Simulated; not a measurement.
# The (001) face of hcp Y (6-atom slab): surface electronic structure, part 2 of 2

Wanted: the bands by layer, the work function or ionisation potential, and valence spectra of the (001) face of hcp Y (6-atom slab).

DFT, PBEsol, plane-wave PAW, default files, scalar-relativistic.

So far, work function, upper face (eV): step 2 (relaxing the atoms) 3.32.

## Step 3: Bands by layer (continued)

A(k,E), middle over k along the path and E. Zero: Fermi level.

Ten even steps from '0' (0.00 eV⁻¹) to '9' (2.70 eV⁻¹), each cell a mean:
```
000133344456665444444444310000
222333322233333322233322344222
333321112333333332100000012333
122211333200000133322100011221
333344321000000002223344433332
964332100000000000012222223579
244211110000000001122211123332
001210011100000111101122233100
000111000111111100001233310000
000011100001110000111100000000
000001110000000001010000000000
000000110100000110100000000000
000000011011111001000000000000
000000001100000110000000000000
000000000011111000000000000000
000000000000000000000000000000
000000000000000000000000000000
000000000000000000000000000000
000000000000000000000000000000
000000000000000000000000000000
000000000000000000000000000000
000000000000000000000000000000
```
Columns: k along the path (Å⁻¹) from 0 to 2.72; rows upwards: E (eV) from -7.7 to 1.82.

Peaks of A(k,E) at the labelled points: for each region the eleven nearest the zero at most, each over 6 % of that point's highest, and the highest may be left out; weight and spread sum the levels within three half widths or 0.3 eV, so near peaks share levels. Peaks of the spectral function, the first 40 of 63 rows:

```csv
point,weight on,E (eV),A (1/eV),weight near the peak,rms spread of levels (eV)
K,total,-0.66,15.31,9,0.112
K,total,-0.5,16.84,9,0.112
K,total,-0.06,8.22,2,0
K,total,0.5,10.68,6,0.145
K,total,0.74,9.011,6,0.195
K,total,1,7.881,4,0.127
K,top,-0.68,2.294,1.005,0.093
K,top,-0.06,1.233,0.289,0
K,top,0.52,4.165,2.027,0.126
K,top,0.74,2.284,1.738,0.185
K,top,1,1.447,0.778,0.125
K,middle,-0.48,3.845,1.84,0.11
K,middle,-0.08,0.799,0.141,0
K,middle,0.4,0.669,0.151,0.023
K,middle,0.76,1.202,0.741,0.128
K,middle,1,1.591,0.736,0.124
Γ,total,-4.54,3.463,1,0
Γ,total,-4.16,3.545,1,0
Γ,total,-3.62,3.436,1,0
Γ,total,-2.94,3.411,1,0
Γ,total,-2.26,3.578,1,0
Γ,total,-1.94,3.553,1,0
Γ,total,0.14,6.524,2,0.011
Γ,total,0.98,5.892,2,0.058
Γ,total,1.52,17.47,9,0.11
Γ,total,1.62,17.87,9,0.115
Γ,top,-4.54,0.292,0.072,0
Γ,top,-4.16,0.743,0.216,0
Γ,top,-3.62,0.946,0.282,0
Γ,top,-2.94,0.782,0.232,0
Γ,top,-2.26,0.54,0.155,0
Γ,top,0.14,2.9,0.915,0.011
Γ,top,1.02,0.683,0.316,0.168
Γ,top,1.5,4.555,1.87,0.09
Γ,middle,-4.54,0.872,0.269,0
Γ,middle,-3.62,0.723,0.22,0
Γ,middle,-2.94,0.3,0.082,0
Γ,middle,-2.26,0.479,0.127,0
Γ,middle,-1.94,0.76,0.224,0
Γ,middle,0.9,1.548,0.554,0.054
```

The DOS has structure finer than the step of the table below, so its rows give means over 1 eV, whole bins alone (the curve runs from -25.1 to 1.52 eV). Peaks (eV: height): total -22.3: 42.2, 0.0: 14.4; Y 4d 0.0: 12.4; Y 5s -2.7: 1.75, -2.2: 2.28, -1.7: 2.33, 0.0: 1.09; Y 5p* 0.5: 1.12, 1.3: 1.15; Y 4p -22.3: 41.8.

* holds the states left over by the projection beside any projected weight of its own. DOS against E, zero at the Fermi level; means over each step; values in states/eV/cell:

```csv
E (eV),total,Y 4d,Y 5s,Y 5p*,Y 4p
-24,0.00111,0,6.8e-6,0,0.00109
-23,20.2,0.188,0.116,0,19.9
-22,15.8,0.103,0.0433,0,15.7
-21,0,0,0,0,0
-20,0,0,0,0,0
-19,0,0,0,0,0
-18,0,0,0,0,0
-17,0,0,0,0,0
-16,0,0,0,0,0
-15,0,0,0,0,0
-14,0,0,0,0,0
-13,0,0,0,0,0
-12,0,0,0,0,0
-11,0,0,0,0,0
-10,0,0,0,0,0
-9,0,0,0,0,0
-8,0,0,0,0,0
-7,0,0,0,0,0
-6,0,0,0,0,0
-5,0.0257,5.0e-5,0.0255,1.6e-4,0
-4,0.673,0.0159,0.645,0.0118,0
-3,1.55,0.196,1.31,0.0447,0
-2,3.88,1.90,1.87,0.111,0
-1,6.39,5.26,0.948,0.181,0
0,11.4,9.81,0.806,0.757,0
1,9.29,8.05,0.399,0.844,0
```

Simulated valence spectra by photon energy, shown to 13 eV, since a deeper line would dwarf them at some energies; the 100 % can be that line's tail at the edge; this run's widths, added to any smearing of the DOS itself: Gaussian 0.15 eV, Lorentzian 0.05 eV. Intensity against binding energy, zero at the Fermi level; values in % of the maximum within 13 eV:

| binding energy (eV) | 21.2 eV | 100 eV | 1253.6 eV | 1486.7 eV | 9251.7 eV |
| --- | --- | --- | --- | --- | --- |
| -1.0 | 0.418 | 0.431 | 0.458 | 0.465 | 0.537 |
| -0.5 | 1.17 | 1.18 | 1.22 | 1.23 | 1.19 |
| 0.0 | 56.0 | 56.0 | 56.6 | 56.7 | 45.9 |
| 0.5 | 69.1 | 65.6 | 69.9 | 69.8 | 49.9 |
| 1.0 | 54.5 | 52.6 | 58.9 | 59.5 | 66.3 |
| 1.5 | 39.4 | 44.0 | 46.4 | 47.8 | 90.3 |
| 2.0 | 15.2 | 21.8 | 22.9 | 24.5 | 81.5 |
| 2.5 | 4.52 | 10.8 | 10.2 | 11.4 | 58.2 |
| 3.0 | 2.00 | 7.26 | 6.96 | 8.06 | 50.6 |
| 3.5 | 0.808 | 5.16 | 4.82 | 5.72 | 40.8 |
| 4.0 | 0.279 | 2.95 | 2.93 | 3.53 | 27.0 |
| 4.5 | 0.108 | 0.826 | 1.00 | 1.21 | 9.14 |
| 5.0 | 0.0634 | 0.122 | 0.148 | 0.165 | 0.632 |
| 5.5 | 0.0488 | 0.0881 | 0.113 | 0.125 | 0.401 |
| 6.0 | 0.0390 | 0.0723 | 0.0981 | 0.109 | 0.326 |
| 6.5 | 0.0320 | 0.0628 | 0.0898 | 0.100 | 0.291 |
| 7.0 | 0.0268 | 0.0567 | 0.0851 | 0.0954 | 0.274 |
| 7.5 | 0.0228 | 0.0528 | 0.0828 | 0.0933 | 0.267 |
| 8.0 | 0.0196 | 0.0503 | 0.0822 | 0.0931 | 0.267 |
| 8.5 | 0.0171 | 0.0489 | 0.0829 | 0.0944 | 0.271 |
| 9.0 | 0.0150 | 0.0483 | 0.0848 | 0.0969 | 0.280 |
| 9.5 | 0.0133 | 0.0485 | 0.0877 | 0.101 | 0.292 |
| 10.0 | 0.0118 | 0.0494 | 0.0916 | 0.105 | 0.308 |
| 10.5 | 0.0106 | 0.0509 | 0.0966 | 0.111 | 0.327 |
| 11.0 | 0.00959 | 0.0530 | 0.103 | 0.119 | 0.350 |
| 11.5 | - | 0.0557 | 0.110 | 0.127 | 0.377 |
| 12.0 | - | 0.0591 | 0.119 | 0.138 | 0.409 |
| 12.5 | - | 0.0634 | 0.129 | 0.150 | 0.446 |

Maxima picked by a test of local sharpness, so broad peaks and shoulders can be missing; peaks within 0.45 eV of a curve's cut are left out. Valence peaks, by row:

```csv
photon energy (eV),binding energy (eV),height (% of the maximum within 13 eV),main shell,its share (%)
21.2,1.05,55.24,Y 4d,99.75
21.2,0.2,100,Y 4d,99.8
100,23,973.3,Y 4p,99.64
100,22.3,475.1,Y 4p,99.47
100,2.65,11.51,Y 5s,69.12
100,1.1,54.3,Y 4d,88.96
100,0.2,100,Y 4d,95.14
1254,22.95,1339,Y 4p,99.77
1254,22.3,1523,Y 4p,99.81
1254,2.6,10.51,Y 5s,60.16
1254,1.05,59.91,Y 4d,91.98
1254,0.2,100,Y 4d,95.92
1487,22.95,1547,Y 4p,99.8
1487,22.3,1797,Y 4p,99.84
1487,2.65,11.9,Y 5s,66.24
1487,1.05,60.63,Y 4d,90.38
1487,0.2,100,Y 4d,95.09
9252,22.9,4429,Y 4p,99.85
9252,22.3,5633,Y 4p,99.91
9252,4,27.73,Y 5s,98.92
9252,3.55,42.26,Y 5s,98.6
9252,2.65,65.78,Y 5s,96.45
9252,2.1,89.23,Y 5s,92.16
9252,1.65,100,Y 5s,82.37
9252,1.15,73.85,Y 5s,65.11
9252,0.2,78.68,Y 4d,56.96
```

The planar mean, electrostatic potential oscillates, so the rows of the table below give means over windows of 2.81 Å about each position, cut where the curve ends. Its maxima inside the range that stand out by 2 % of the span (Å: eV): 9.5: 0.402, 12.4: 0.564, 15.2: 0.900, 18.0: 0.564, 20.8: 0.402. Its minima: 8.3: -13.2, 11.0: -12.7, 13.8: -12.9, 16.6: -12.9, 19.4: -12.7, 22.0: -13.2.

From the Fermi level. The planar mean, electrostatic potential by z; means over each step:

```
z (Å)  planar mean, electrostatic potential (eV)
 1.41                                       3.32
 4.21                                       3.28
 7.02                                      -2.91
 9.83                                      -6.03
12.64                                      -5.74
15.45                                      -5.35
18.27                                      -5.68
21.07                                      -6.12
23.88                                      0.352
26.69                                       3.31
29.50                                       3.32
```

Shapes are the site's partial DOS without matrix elements, which overweights lines from ligand s bands. Intensity, Y L-beta2 against emission energy less the core level's binding energy, zero at the Fermi level; read off at these points:

emission energy less the core level's binding energy (eV), intensity, Y L-beta2 (% of the unpolarised maximum) and a bar:
```
    -25.0        0.5 
    -24.0        1.0 
    -23.0        2.8 #
    -22.0        2.2 #
    -21.0        0.8 
    -20.0        0.5 
    -19.0        0.4 
    -18.0        0.4 
    -17.0        0.4 
    -16.0        0.4 
    -15.0        0.4 
    -14.0        0.5 
    -13.0        0.6 
    -12.0        0.7 
    -11.0        0.8 
    -10.0        1.0 
     -9.0        1.2 
     -8.0        1.6 
     -7.0        2.2 #
     -6.0        3.2 #
     -5.0        5.0 #
     -4.0        9.2 ###
     -3.0       20.7 ######
     -2.0       52.4 ################
     -1.0       93.8 ############################
     -0.6       99.9 ##############################
      0.0       79.6 ########################
      1.0       25.9 ########
```

Sums over each group's atoms; left-over states aren't shared out by site. Site centres, by row:

```
       group  element  shell  occupied states  centre of occupied part (eV)  centre up to the window's top (eV)
     layer 1        Y     5s           0.9718                        -2.507                               -1.98
     layer 1        Y     4p            5.937                        -22.94                              -22.94
     layer 1        Y     4d            2.011                        -1.198                            -0.05115
     layer 2        Y     5s           0.8372                        -2.998                              -2.598
     layer 2        Y     4p            5.915                        -22.31                              -22.31
     layer 2        Y     4d            2.139                        -1.421                             -0.4124
     layer 3        Y     5s           0.8564                        -2.955                               -2.47
     layer 3        Y     4p            5.921                        -22.53                              -22.53
     layer 3        Y     4d             2.13                        -1.399                             -0.2628
other layers        Y     5s            2.665                        -2.805                              -2.323
other layers        Y     4p            17.77                         -22.6                               -22.6
other layers        Y     4d             6.28                        -1.342                             -0.2276
```

Window up to 1.5 eV. Shell moments, by row:

| element | shell | occupied states an atom | centre of occupied part (eV) | rms width of occupied part (eV) | centre up to the window's top (eV) | rms width up to the window's top (eV) |
| --- | --- | --- | --- | --- | --- | --- |
| Y | 5s | 0.8885 | -2.805 | 3.639 | -2.323 | 3.587 |
| Y | 4p | 5.924 | -22.6 | 0.3274 | -22.6 | 0.3274 |
| Y | 5p* | 0.1028 | -0.997 | 0.9515 | 0.2461 | 1.055 |
| Y | 4d | 2.093 | -1.342 | 3.345 | -0.2276 | 2.571 |

Recipe: projected DOS times atomic cross section and asymmetry factor (unpolarised light, 54.7° from the beam), occupied states only, Fermi edge at 300 K, a Lorentzian width of 0.05 eV growing by 0 eV per eV of binding energy, and a resolution of 0.15 eV. Each atom is damped by exp[−depth/(λ cos θ)], θ = 60° from the normal, λ from the universal curve. Curves are cut 10 eV under the photon energy, above any shell that the free atom's threshold puts out of reach, or at the lower edge of the window: 11.2 eV at 21.2 eV, 25.1 eV at 100 eV, 25.1 eV at 1253.6 eV, 25.1 eV at 1486.7 eV and 25.1 eV at 9251.7 eV. A star in tables and legends marks shells that hold the states left over by the projection (0.6 % of the filled ones), a stand-in for orbitals that the files don't project on. Matrix elements of the solid and inelastic losses aren't modelled, nor non-dipole terms, which matter above 3 keV.

How the area divides among the shells (%):

```csv
shell,21.2 eV,100 eV,1253.6 eV,1486.7 eV,9251.7 eV
Y 5s,0.3,2.9,1.3,1.3,3.6
Y 4p,0.0,83.8,91.3,92.3,95.3
Y 4d,99.5,13.2,7.4,6.3,1.0
```

Cross sections used, in Mb an electron:

```
shell  21.2 eV  100 eV  1253.6 eV  1486.7 eV  9251.7 eV
 Y 5s    0.034   0.014     2.7e-4     2.0e-4     4.8e-6
 Y 4p        -   0.062     0.0029     0.0021     1.9e-5
 Y 4d      4.2   0.028     6.7e-4     4.0e-4     5.8e-7
```

Regions along c: top from 20.7 to 26.1 Å, middle from 13.8 to 16.5 Å. The middle region lies between layers and holds no atom.

States with weight above 0.08 nearest the zero at K of the zone, within the window kept, -4.5 to 1.8 eV (levels that the program groups as degenerate share a row):

```
E (eV)  weight, total  weight, top  weight, middle
 -0.69           2.00         0.33            0.28
 -0.63           1.00         0.23            0.02
 -0.52           2.00         0.12            0.60
 -0.49           1.00         0.14            0.10
 -0.42           1.00         0.01            0.58
 -0.42           1.00         0.04            0.08
 -0.06           2.00         0.29            0.14
  0.40           2.00         0.62            0.14
  0.53           1.00         0.48            0.00
  0.53           1.00         0.48            0.00
```

States with weight above 0.08 nearest the zero at Γ of the zone, within the window kept, -4.5 to 1.8 eV (levels that the program groups as degenerate share a row):

| E (eV) | weight, total | weight, top | weight, middle |
| --- | --- | --- | --- |
| -1.94 | 1.00 | 0.06 | 0.22 |
| 0.14 | 1.00 | 0.45 | 0.01 |
| 0.16 | 1.00 | 0.47 | 0.00 |
| 0.88 | 1.00 | 0.03 | 0.37 |
| 1.00 | 1.00 | 0.11 | 0.18 |
| 1.31 | 1.00 | 0.18 | 0.12 |
| 1.47 | 2.00 | 0.57 | 0.25 |
| 1.51 | 2.00 | 0.74 | 0.03 |
| 1.64 | 2.00 | 0.15 | 0.40 |
| 1.65 | 2.00 | 0.22 | 0.42 |

States with weight above 0.08 nearest the zero at M of the zone, within the window kept, -4.5 to 1.8 eV (levels that the program groups as degenerate share a row):

| E (eV) | weight, total | weight, top | weight, middle |
| --- | --- | --- | --- |
| -1.32 | 1.00 | 0.25 | 0.07 |
| -1.23 | 1.00 | 0.06 | 0.25 |
| -0.64 | 1.00 | 0.20 | 0.24 |
| -0.39 | 1.00 | 0.27 | 0.04 |
| -0.17 | 1.00 | 0.06 | 0.14 |
| -0.07 | 1.00 | 0.10 | 0.36 |
| -0.03 | 1.00 | 0.04 | 0.14 |
| 0.61 | 1.00 | 0.43 | 0.02 |
| 0.61 | 1.00 | 0.43 | 0.02 |
| 1.37 | 1.00 | 0.19 | 0.21 |

The largest force component on a free atom is 0.007 eV/Å, so the atoms are at rest for these settings too. At the Fermi level the DOS is 14.02 states/eV a cell, and on the broadened curves Y 4d holds 86 % of the total there.

## Step 4: Summary of results

| Item | Value |
| --- | --- |
| work function | 3.32 eV |
| Y 4d centre of the filled part above −10 eV, from the plotted curve, layer 1 | -0.70 eV |
| Y 4d centre of the filled part above −10 eV, from the plotted curve, layer 3 | -0.82 eV |

In words: The Fermi level of the (001) face of hcp Y (6-atom slab) lies 3.32 eV below the vacuum. These regions are too coarse for a count of the upper face's surface states. At 21.2 eV the valence spectrum has its highest listed peaks within 10.8 eV at 0.2 eV (Y 4d) and 1.1 eV (Y 4d). At 1486.7 eV the valence spectrum has its highest listed peaks within 13 eV at 0.2 eV (Y 4d) and 1.1 eV (Y 4d), and the deeper Y 4p line at 22.3 eV is higher still (without the spin–orbit splitting that a measurement shows). The shell named is the one with most of the intensity, cross sections included, not always the one with most states there. Small or evenly spaced maxima in the DOS and spectra can be ripples of the k-mesh or the slab's few quantum-well levels. The slab's own atoms span 13.8 Å, so bulk bands appear as a few quantum-well levels, and states of the two faces can mix.

What the underlying runs cost (PBEsol, Y, 6 atoms, k-mesh 12×12×1, cutoff 420 eV), all on 4 threads of Intel Xeon Platinum 8259CL at 2.50GHz (Skylake/Cascade Lake), shared host:

| run | wall time |
| --- | --- |
| relaxation of atoms | 16 s |
| SCF, states at listed k-points, fields at the nuclei and DOS | 12 s |

[Logs are printed without paths, hosts, clocks, repeated set-up lines and the standing remarks that a program may print on its own settings, such as how far it seeks lower states.]

[Hosts, paths, dates, database ids (printed as entryN), source tags and the programs' standing remarks are cut or masked in the printed files.]

[Maps of the electrostatic potential energy from the program leave out the sawtooth potential of an applied field or a dipole correction, so their vacuum need not be flat; work functions include it.]
